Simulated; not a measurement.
## SrO (Fm-3m):V_Sr, thermodynamic levels from a 54-atom cell

Wanted: the transition levels of a vacancy in SrO (Fm-3m), from a cell of 54 host atoms with 1 Sr taken out.

Main program and level: unnamed code; place-levels on r2SCAN runs: charge-transition levels and formation energies with image-charge correction and potential alignment at the atomic sites; PAW set soft_1.

### Step 1. Starting point

The cell holds 53 atoms: 26 Sr and 27 O. Cell: a = 10.618 Å, b = 10.618 Å, c = 10.618 Å, α = 60.0°, β = 60.0°, γ = 60.0°. It derives from SrO (space group Fm-3m). Nearest the centre at fractional (0.500, 0.500, 0.500): O47 at 2.50 Å, O51 at 2.50 Å, O35 at 2.50 Å, O29 at 2.50 Å, O45 at 2.50 Å, O33 at 2.50 Å, Sr28 at 3.54 Å, Sr11 at 3.54 Å.

Known beforehand: the electronic dielectric constant, 3.86, and the static one, 21.43, computed on the host (DFPT, PBEsol, on the r2SCAN cell), and a cell off the functional's own equilibrium shifts the ionic part.

The relaxed host is scaled by −3.0 % along all axes; the dielectric constants are those of the unstrained host.

The cell's shortest repeat is 10.6 Å.

### Step 2. What was run first

Levels follow from differences of total energies between charge states, each relaxed by itself.

Each atom starts 0.05 Å or so off its site in a random direction: a symmetric start keeps its symmetry, and would miss off-centre moves and Jahn–Teller distortions. Forces are taken at one point at (¼, ¼, ¼). The cell holds 2 electrons more than the neutral one, with a uniform background that keeps it neutral on the whole.

The sampling was tested on the host first: at the k-points planned (1x1x1 shifted 0.25 0.25 0.25) its energy lies 0.004 eV an atom from the dense-mesh value, under the bound of 0.02 eV set for this test; that bounds the host's error, not the defect's.

One state's input; the others differ in charge, spin, start and seed, and in occupations where the table says so.

qm2.relax/input.yaml

```yaml
crystal:
  lattice:
    - [0.0, 7.50819569, 7.50819569]
    - [7.50819569, 0.0, 7.50819569]
    - [7.50819569, 7.50819569, 0.0]
  atoms:
    - { symbol: Sr, position: [0.16666667, 0.16666667, 0.16666667] }
    - { symbol: O, position: [0.0, 0.0, 0.0] }
[... 6 atom lines left out ...]
    - { symbol: Sr, position: [0.16666667, 0.5, 0.5] }
    - { symbol: O, position: [0.0, 0.33333333, 0.33333333] }
    - { symbol: Sr, position: [0.16666667, 0.5, 0.83333333] }
[... 3 atom lines left out ...]
    - { symbol: Sr, position: [0.16666667, 0.83333333, 0.5] }
[... 5 atom lines left out ...]
    - { symbol: Sr, position: [0.5, 0.16666667, 0.5] }
    - { symbol: O, position: [0.33333333, 0.0, 0.33333333] }
    - { symbol: Sr, position: [0.5, 0.16666667, 0.83333333] }
[... 1 atom line left out ...]
    - { symbol: Sr, position: [0.5, 0.5, 0.16666667] }
[... 2 atom lines left out ...]
    - { symbol: Sr, position: [0.5, 0.5, 0.83333333] }
    - { symbol: O, position: [0.33333333, 0.33333333, 0.66666667] }
    - { symbol: Sr, position: [0.5, 0.83333333, 0.16666667] }
[... 1 atom line left out ...]
    - { symbol: Sr, position: [0.5, 0.83333333, 0.5] }
    - { symbol: O, position: [0.33333333, 0.66666667, 0.33333333] }
[... 1 atom line left out ...]
    - { symbol: O, position: [0.33333333, 0.66666667, 0.66666667] }
[... 2 atom lines left out ...]
    - { symbol: Sr, position: [0.83333333, 0.16666667, 0.5] }
[... 3 atom lines left out ...]
    - { symbol: Sr, position: [0.83333333, 0.5, 0.16666667] }
[... 1 atom line left out ...]
    - { symbol: Sr, position: [0.83333333, 0.5, 0.5] }
    - { symbol: O, position: [0.66666667, 0.33333333, 0.33333333] }
[... 1 atom line left out ...]
    - { symbol: O, position: [0.66666667, 0.33333333, 0.66666667] }
[... 3 atom lines left out ...]
    - { symbol: O, position: [0.66666667, 0.66666667, 0.33333333] }
[... 1 atom line left out ...]
    - { symbol: O, position: [0.66666667, 0.66666667, 0.66666667] }
  host:
    repeats: [3, 3, 3]
    atoms:
      - { symbol: Sr, position: [0.5, 0.5, 0.5] }
      - { symbol: O, position: [0.0, 0.0, 0.0] }
total_charge: -2
basis:
  ecutwfc: 500
  xc_grid: 2
hamiltonian:
  xc: r2scan
  pseudopotentials: { kind: paw, paw: { folder: soft_1 } }
kpoints:
  mp_grid: { grid: [1, 1, 1], shift: [0.25, 0.25, 0.25] }
scf:
  occupations: { method: fixed }
  max_iter: 100
output:
  forces: true
  charged_corrections:
    epsilon: 3.86
    static_epsilon: 21.43
    defect_position: [0.5, 0.5, 0.5]
relax:
  f_tol: 0.02
  max_steps: 80
  random_displacement: { amplitude: 0.05, seed: 9377 }
checkpoint:
  write: "../qm2.relax.run"
  compress: false
  write_wavefunctions: true
  write_every: 100000
```

Launch:

```sh
$ dft run input.yaml --threads 8 --pin off --max-ram 15073MiB --backend cpu --events-out ev --progress --plain --runs-dir out
```

The relaxed structure is kept and the sampling changed to a 2×2×2 shifted mesh.

The run of this state that the levels use, under r2SCAN:

qm2.point/input.yaml

```yaml
crystal:
  checkpoint: "../qm2.relax.run"
  host: checkpoint
total_charge: -2
basis:
  ecutwfc: 500
  xc_grid: 2
hamiltonian:
  xc: r2scan
  pseudopotentials: { kind: paw, paw: { folder: soft_1 } }
kpoints:
  mp_grid: { grid: [2, 2, 2], shift: [0.5, 0.5, 0.5] }
scf:
  occupations: { method: fermi_dirac, width: 0.01 }
  max_iter: 100
output:
  forces: true
  eigenvalues: true
  charged_corrections:
    epsilon: 3.86
    static_epsilon: 21.43
    defect_position: [0.5, 0.5, 0.5]
  eigenstates: { localisation: true }
  populations: true
checkpoint:
  read: "../qm2.relax.run"
  write: "../qm2.point.run"
  compress: false
  write_wavefunctions: false
  write_every: 100000
```

Relaxations under r2SCAN at one point at (¼, ¼, ¼); times on 8 threads of Arm Neoverse V2, shared host:

| charge | moment (μB) | occupations | outcome | steps | largest displacement against the far atoms (Å) | time |
| --- | --- | --- | --- | --- | --- | --- |
| −2 | 0 | fixed | converged | 4 | 0.17 | 39 s |
| −1 | 1 | fixed | converged | 5 | 0.17 | 2.6 min |
| 0 | 0 | fixed | not converged | - | - | 45 s |
| 0 | 0 | fermi-dirac | converged | 5 | 0.17 | 69 s |
| +1 | 1 | fixed | converged | 5 | 0.17 | 3.6 min |
| 0 | 2 | fixed | converged | 5 | 0.17 | 2 min |

Single points under r2SCAN at a 2×2×2 shifted mesh; times on 8 threads of Arm Neoverse V2, shared host:

```csv
charge,moment (μB),occupations,outcome,time
−2,0,fermi-dirac,converged,44 s
−1,1,fermi-dirac,converged,2.3 min
0,0,fermi-dirac,converged,55 s
+1,1,fermi-dirac,converged,2.3 min
0,2,fermi-dirac,converged,2.6 min
```

Distances (Å) from the ideal centre to the nearest atoms after relaxation with r2SCAN:

```csv
charge,moment (μB),1.,2.,3.,4.,5.,6.
−2,0,O 2.67,O 2.67,O 2.67,O 2.68,O 2.68,O 2.68
−1,1,O 2.67,O 2.67,O 2.67,O 2.67,O 2.68,O 2.68
0,0,O 2.67,O 2.67,O 2.67,O 2.68,O 2.68,O 2.68
0,2,O 2.66,O 2.66,O 2.67,O 2.67,O 2.68,O 2.68
+1,1,O 2.66,O 2.66,O 2.67,O 2.67,O 2.67,O 2.68
```

### Step 3. Levels against the band edges, r2SCAN

A charged cell interacts with its images and the background, and its potential has another zero than the host's. place-levels removes the first by a point-charge model, screened by the static dielectric constant since the ions have relaxed around the charge, and the second by comparing potentials at atoms far from the defect.

The host is a run of the defect-free crystal in the same cutoffs, grids and k-points, so that basis and sampling errors cancel in part in the differences. Its band edges come from a run of the primitive cell that searches the zone for them. Chemical potentials are energies per atom of Sr (fcc), run with the same functional and cutoff.

levels.point.yaml

```yaml
host:
  run: host.point.run
  levels_from: { run: edges.point.run }
states: [qm2.point.run, qm1_M1.point.run, q0.point.run, qp1_M1.point.run, q0_M2.point.run]
geometry_from:
  qm2.point.run: qm2.relax.run
  qm1_M1.point.run: qm1_M1.relax.run
  q0.point.run: q0.relax_smeared.run
  qp1_M1.point.run: qp1_M1.relax.run
  q0_M2.point.run: q0_M2.relax.run
chemical_potentials:
  Sr:
    energy: -3555.131429
    dataset: "<sha256 of the dataset>"
epsilon: 3.86
static_epsilon: 21.43
vertical:
  - { from: qm2.point.run, to: qm2.point_neutral.run }
  - { from: qm1_M1.point.run, to: qm1_M1.point_neutral.run }
  - { from: qp1_M1.point.run, to: qp1_M1.point_neutral.run }
```

Launch:

```sh
$ dft place-levels levels.point.yaml -- --threads 8 --pin off --max-ram 15073MiB
```

Numbers of over 12 decimals in the logs are rounded to 6 here.

Log:

```text
[... repeated set-up lines and file paths are left out, and long positions are rounded to six places ...]
(+1/0) 0.000 eV above the valence edge (-0.103 eV without the band-filling correction), 3.745 eV under the conduction edge
(0/-1) 0.136 eV above the valence edge, 3.608 eV under the conduction edge
(-1/-2) 0.419 eV above the valence edge, 3.326 eV under the conduction edge
formation energy of charge +1: +8.282 eV with the Fermi level at the valence edge
formation energy of charge 0: +8.282 eV with the Fermi level at the valence edge
formation energy of charge -1: +8.418 eV with the Fermi level at the valence edge
formation energy of charge -2: +8.837 eV with the Fermi level at the valence edge
vertical -2 to 0: no energy, since no alignment is typed
  the change from vertical[0].from (qm2.point.run) to vertical[0].to (qm2.point_neutral.run): by its potential at epsilon 3.86 it stands at 0.500 0.500 0.500, with an rms radius of about 6.4 Å (3.7 3.7 3.7 Å across the planes of the cell's vectors); [...]
vertical -1 to 0: no energy, since no alignment is typed
  the change from vertical[1].from (qm1_M1.point.run) to vertical[1].to (qm1_M1.point_neutral.run): by its potential at epsilon 3.86 it stands at 0.001 0.002 0.998, with an rms radius of about 5.8 Å (3.3 3.3 3.3 Å across the planes of the cell's vectors); [...]
vertical +1 to 0: no energy, since no alignment is typed
  the change from vertical[2].from (qp1_M1.point.run) to vertical[2].to (qp1_M1.point_neutral.run): by its spins about the atoms it stands at 0.501 0.499 0.502, with an rms radius of about 3.5 Å (2.0 2.0 2.0 Å across the planes of the cell's vectors); [...]
  edges by r2scan of host.levels_from (edges.point.run), its mesh sampled to repeats of 35.39 Å (the valence edge +0.092 eV and the conduction edge -0.249 eV from those of the host's own run), gap 3.745 eV; the host is sampled to repeats of 21.24 Å
  the defect's cells are sampled to repeats of 21.24 Å, like sampling
  charge +1: -107873.5453 eV with its correction of -0.468 eV, at epsilon 21.43, aligned at sites: -0.5709 eV, mean over 21 atomic sites at or beyond 5.31 Å from the defect at [0.5000, 0.5000, 0.5000], with -0.000000 for the charge's moments and without [...]
  states[3] (qp1_M1.point.run): levels filled in part (TS 0.008 eV): its energy is of no whole electron's
  charge 0: +0.000 eV for its dipole among its images, +0.000 omitted
  states[4] (q0_M2.point.run): levels filled in part (TS 0.003 eV): its energy is of no whole electron's
  charge -1: -107856.4063 eV with its correction of +0.584 eV, at epsilon 21.43, aligned at sites: -0.4819 eV, mean over 21 atomic sites at or beyond 5.31 Å from the defect at [0.5000, 0.5000, 0.5000], with +0.000000 for the charge's moments and without [...]
  states[1] (qm1_M1.point.run): levels filled in part (TS 0.008 eV): its energy is of no whole electron's
  charge -2: -107847.4344 eV with its correction of +1.332 eV, at epsilon 21.43, aligned at sites: -0.4608 eV, mean over 21 atomic sites at or beyond 5.31 Å from the defect at [0.5000, 0.5000, 0.5000], with +0.000000 for the charge's moments and without [...]
  charge 0: states[2] (q0.point.run) stands 0.180 eV higher, with a moment of 0.00 μB against 2.00
  states[2] (q0.point.run): levels filled in part (TS 0.024 eV): its energy is of no whole electron's
  of states[3] (qp1_M1.point.run): it parts from the run at its places by a charge that spreads by about 2 Å along one vector (1.5 Å or more is wide), by the spins about the atoms, where the cell does not tell a trapped carrier from a band state. [...]
  of states[4] (q0_M2.point.run): its alignment with the host at atomic sites is doubtful: the cell is too small to show whether the defect's potential has decayed: take a larger one; stability_check_not_made
  of states[1] (qm1_M1.point.run): it parts from the run at its places by a charge that spreads by about 3.3 Å along one vector (1.5 Å or more is wide), by its potential at epsilon 3.86, taken for that of held ions (one typed too small widens it), where the [...]
  of states[0] (qm2.point.run): it parts from the run at its places by a charge that spreads by about 3.7 Å along one vector (1.5 Å or more is wide), by its potential at epsilon 3.86, taken for that of held ions (one typed too small widens it), where the cell [...]
  of states[2] (q0.point.run): its alignment with the host at atomic sites is doubtful: the cell is too small to show whether the defect's potential has decayed: take a larger one
  of vertical[0].from (qm2.point.run): it parts from the run at its places by a charge that spreads by about 3.7 Å along one vector (1.5 Å or more is wide), by its potential at epsilon 3.86, taken for that of held ions (one typed too small widens it), where [...]
  vertical[0].to (qm2.point_neutral.run): levels filled in part (TS 0.026 eV): its energy is of no whole electron's
  vertical[1].from (qm1_M1.point.run): levels filled in part (TS 0.008 eV): its energy is of no whole electron's
  of vertical[1].from (qm1_M1.point.run): stability_check_not_made; [...]
  vertical[1].to (qm1_M1.point_neutral.run): levels filled in part (TS 0.024 eV): its energy is of no whole electron's
  vertical[2].from (qp1_M1.point.run): levels filled in part (TS 0.008 eV): its energy is of no whole electron's
  of vertical[2].from (qp1_M1.point.run): stability_check_not_made; [...]
  vertical[2].to (qp1_M1.point_neutral.run): levels filled in part (TS 0.023 eV): its energy is of no whole electron's
```

It took 0.48 s on 8 threads of Arm Neoverse V2, shared host.

Levels between the charges placed, in eV above the valence top:

```csv
,gap (eV),(+1/0),(0/−1),(−1/−2)
r2SCAN,3.74,0.00,0.14,0.42
```

Corrections by state:

```csv
charge,moment (μB),image terms and alignment (eV),band filling (eV),ε used,"over the lowest of its charge, as the program ranks them, band filling apart (eV)"
+1,1.0,-0.468,-0.103,21.43,0.000
0,2.0,0.000,-,-,0.000
−1,1.0,0.584,-,21.43,0.000
−2,0.0,1.332,-,21.43,0.000
0,0.0,0.000,-,-,0.180
```

The charged structures listed were also run neutral, and place-levels reads from each pair, by the potential or the spins, how wide the charge is by which they differ; that can be the carrier of either run.

```
charge  rms radius (Å)  spread where it is widest against the cell (Å)  wide from (Å)  reading
    +1             3.5                                            2.01           1.50     wide
    −1             5.8                                            3.33           1.50     wide
    −2             6.4                                            3.68           1.50     wide
```

The neutral runs of these pairs need not share the spin of the lowest neutral state, and very wide values only mean spread over the cell.

From the program's caveats on the states, each cut to its opening words:

- charge +1 (1 μB): it parts from the run at its places by a charge that spreads by about 2 Å along one vector (1.5 Å or more is wide), by the spins about the atoms, where the [...]
- charge +1 (1 μB): a band-filling correction moves a carrier to the host's band edge, which changes its energy by -0.103 eV
- charge +1 (1 μB), 0 (2 μB), −1 (1 μB), −2, 0: its alignment with the host at atomic sites is doubtful: the cell is too small to show whether the defect's potential has decayed: take a larger one
- charge +1 (1 μB), 0 (2 μB), −1 (1 μB): flagged: stability check not made
- charge −1 (1 μB): it parts from the run at its places by a charge that spreads by about 3.3 Å along one vector (1.5 Å or more is wide), by its potential at epsilon 3.86, taken [...]
- charge −2: it parts from the run at its places by a charge that spreads by about 3.7 Å along one vector (1.5 Å or more is wide), by its potential at epsilon 3.86, taken [...]

The host's formation energy from the elements is -2.930 eV per atom at this strain; it sets how far the chemical potentials can move.

Limit set by the element alone; other compounds of these elements are not counted. Chemical potentials from the elements' reference states: O 0.00 eV, Sr -5.86 eV. Formation energies (O-rich), with the Fermi level at the valence top and at the conduction bottom (gap 3.74 eV):

| charge | at valence top (eV) | at conduction bottom (eV) | correction included (eV) |
| --- | --- | --- | --- |
| +1 | 2.42 | 6.17 | -0.57 |
| 0 | 2.42 | 2.42 | 0.00 |
| −1 | 2.56 | -1.19 | 0.58 |
| −2 | 2.98 | -4.51 | 1.33 |

```tsv
Fermi level (eV)	lowest formation energy (eV)
0.00	2.42
0.34	2.22
0.68	1.62
1.02	0.94
1.36	0.25
1.70	-0.43
2.04	-1.11
2.38	-1.79
2.72	-2.47
3.06	-3.15
3.40	-3.83
3.74	-4.51
```

Limit set by the element alone; other compounds of these elements are not counted. Chemical potentials from the elements' reference states: Sr 0.00 eV, O -5.86 eV. Formation energies (Sr-rich), with the Fermi level at the valence top and at the conduction bottom (gap 3.74 eV):

```csv
charge,at valence top (eV),at conduction bottom (eV),correction included (eV)
+1,8.28,12.03,-0.57
0,8.28,8.28,0.00
−1,8.42,4.67,0.58
−2,8.84,1.35,1.33
```

Fermi level (eV), lowest formation energy (eV) and a bar from the least value:
```
     0.00       8.28 ##############################
     0.34       8.08 #############################
     0.68       7.48 ###########################
     1.02       6.80 ########################
     1.36       6.12 #####################
     1.70       5.44 ##################
     2.04       4.75 ###############
     2.38       4.07 ############
     2.72       3.39 #########
     3.06       2.71 ######
     3.40       2.03 ###
     3.74       1.35
```

### Step 4. Results

| Property | Result |
| --- | --- |
| gap of the host | 3.74 eV (r2SCAN) |
| level (plus 1/0) | 0.00 eV above the valence top (-0.10 eV above the valence top without the band-filling term) |
| level (0/minus 1) | 0.14 eV above the valence top |
| level (minus 1/minus 2) | 0.42 eV above the valence top |
| lowest of the charges placed, just above the valence top (0.02 eV) | 0 |
| lowest of the charges placed, just below the conduction bottom (0.02 eV) | −2 |
| lowest formation energy at mid-gap of the charges run, O-rich | -0.77 eV |
| lowest formation energy at mid-gap of the charges run, Sr-rich | 5.09 eV |

What this shows: Of the charges placed (−2, −1, 0 and +1), the lowest changes at 0.14 eV (0/−1) and 0.42 eV (−1/−2) above the valence top, in a gap of 3.74 eV. (0/−1) and (−1/−2) lie nearer to a band edge than the share of the finite-size correction in them (0.58 and 0.75 eV), and that correction holds for a localised charge alone. (0/−1) lies 0.14 eV from a band edge, less than the doubt on such levels. Charges below −2 were not placed, so these runs say nothing of levels that involve them. States placed: +1 at 1 μB; 0 at 2 μB and 0 μB; −1 at 1 μB; −2 at 0 μB. Other spin states or structures, where not listed, weren't placed. The program finds carriers beyond a band edge of the host and adds a band-filling term at charge +1 (-0.10 eV); steps to such a charge show no bound level, and a defect level inside a band would be read the same way. The program doubts the alignment of potentials for at least one state, a sign that the cell is small. Keep in mind: r2SCAN makes the gap too small and tends to spread out bound carriers; where a gas molecule sets a chemical potential or the host's formation energy, its binding is uncorrected.

[Logs are printed without paths, hosts, clocks, repeated set-up lines and the standing remarks that a program may print on its own settings, such as how far it seeks lower states.]

[Hosts, paths, dates, database ids (printed as entryN), source tags and the programs' standing remarks are cut or masked in the printed files.]

[Where a table of states has a column of steps, it counts the stored structures, which are thinned; the runs took as many ionic steps or more.]

[A defect's name tells the site on which it was built; relaxed atoms can leave that site.]

[For some hosts the program warned that the k-mesh of the response run may be too coarse for force constants and the static dielectric constant; such warnings are not shown here.]
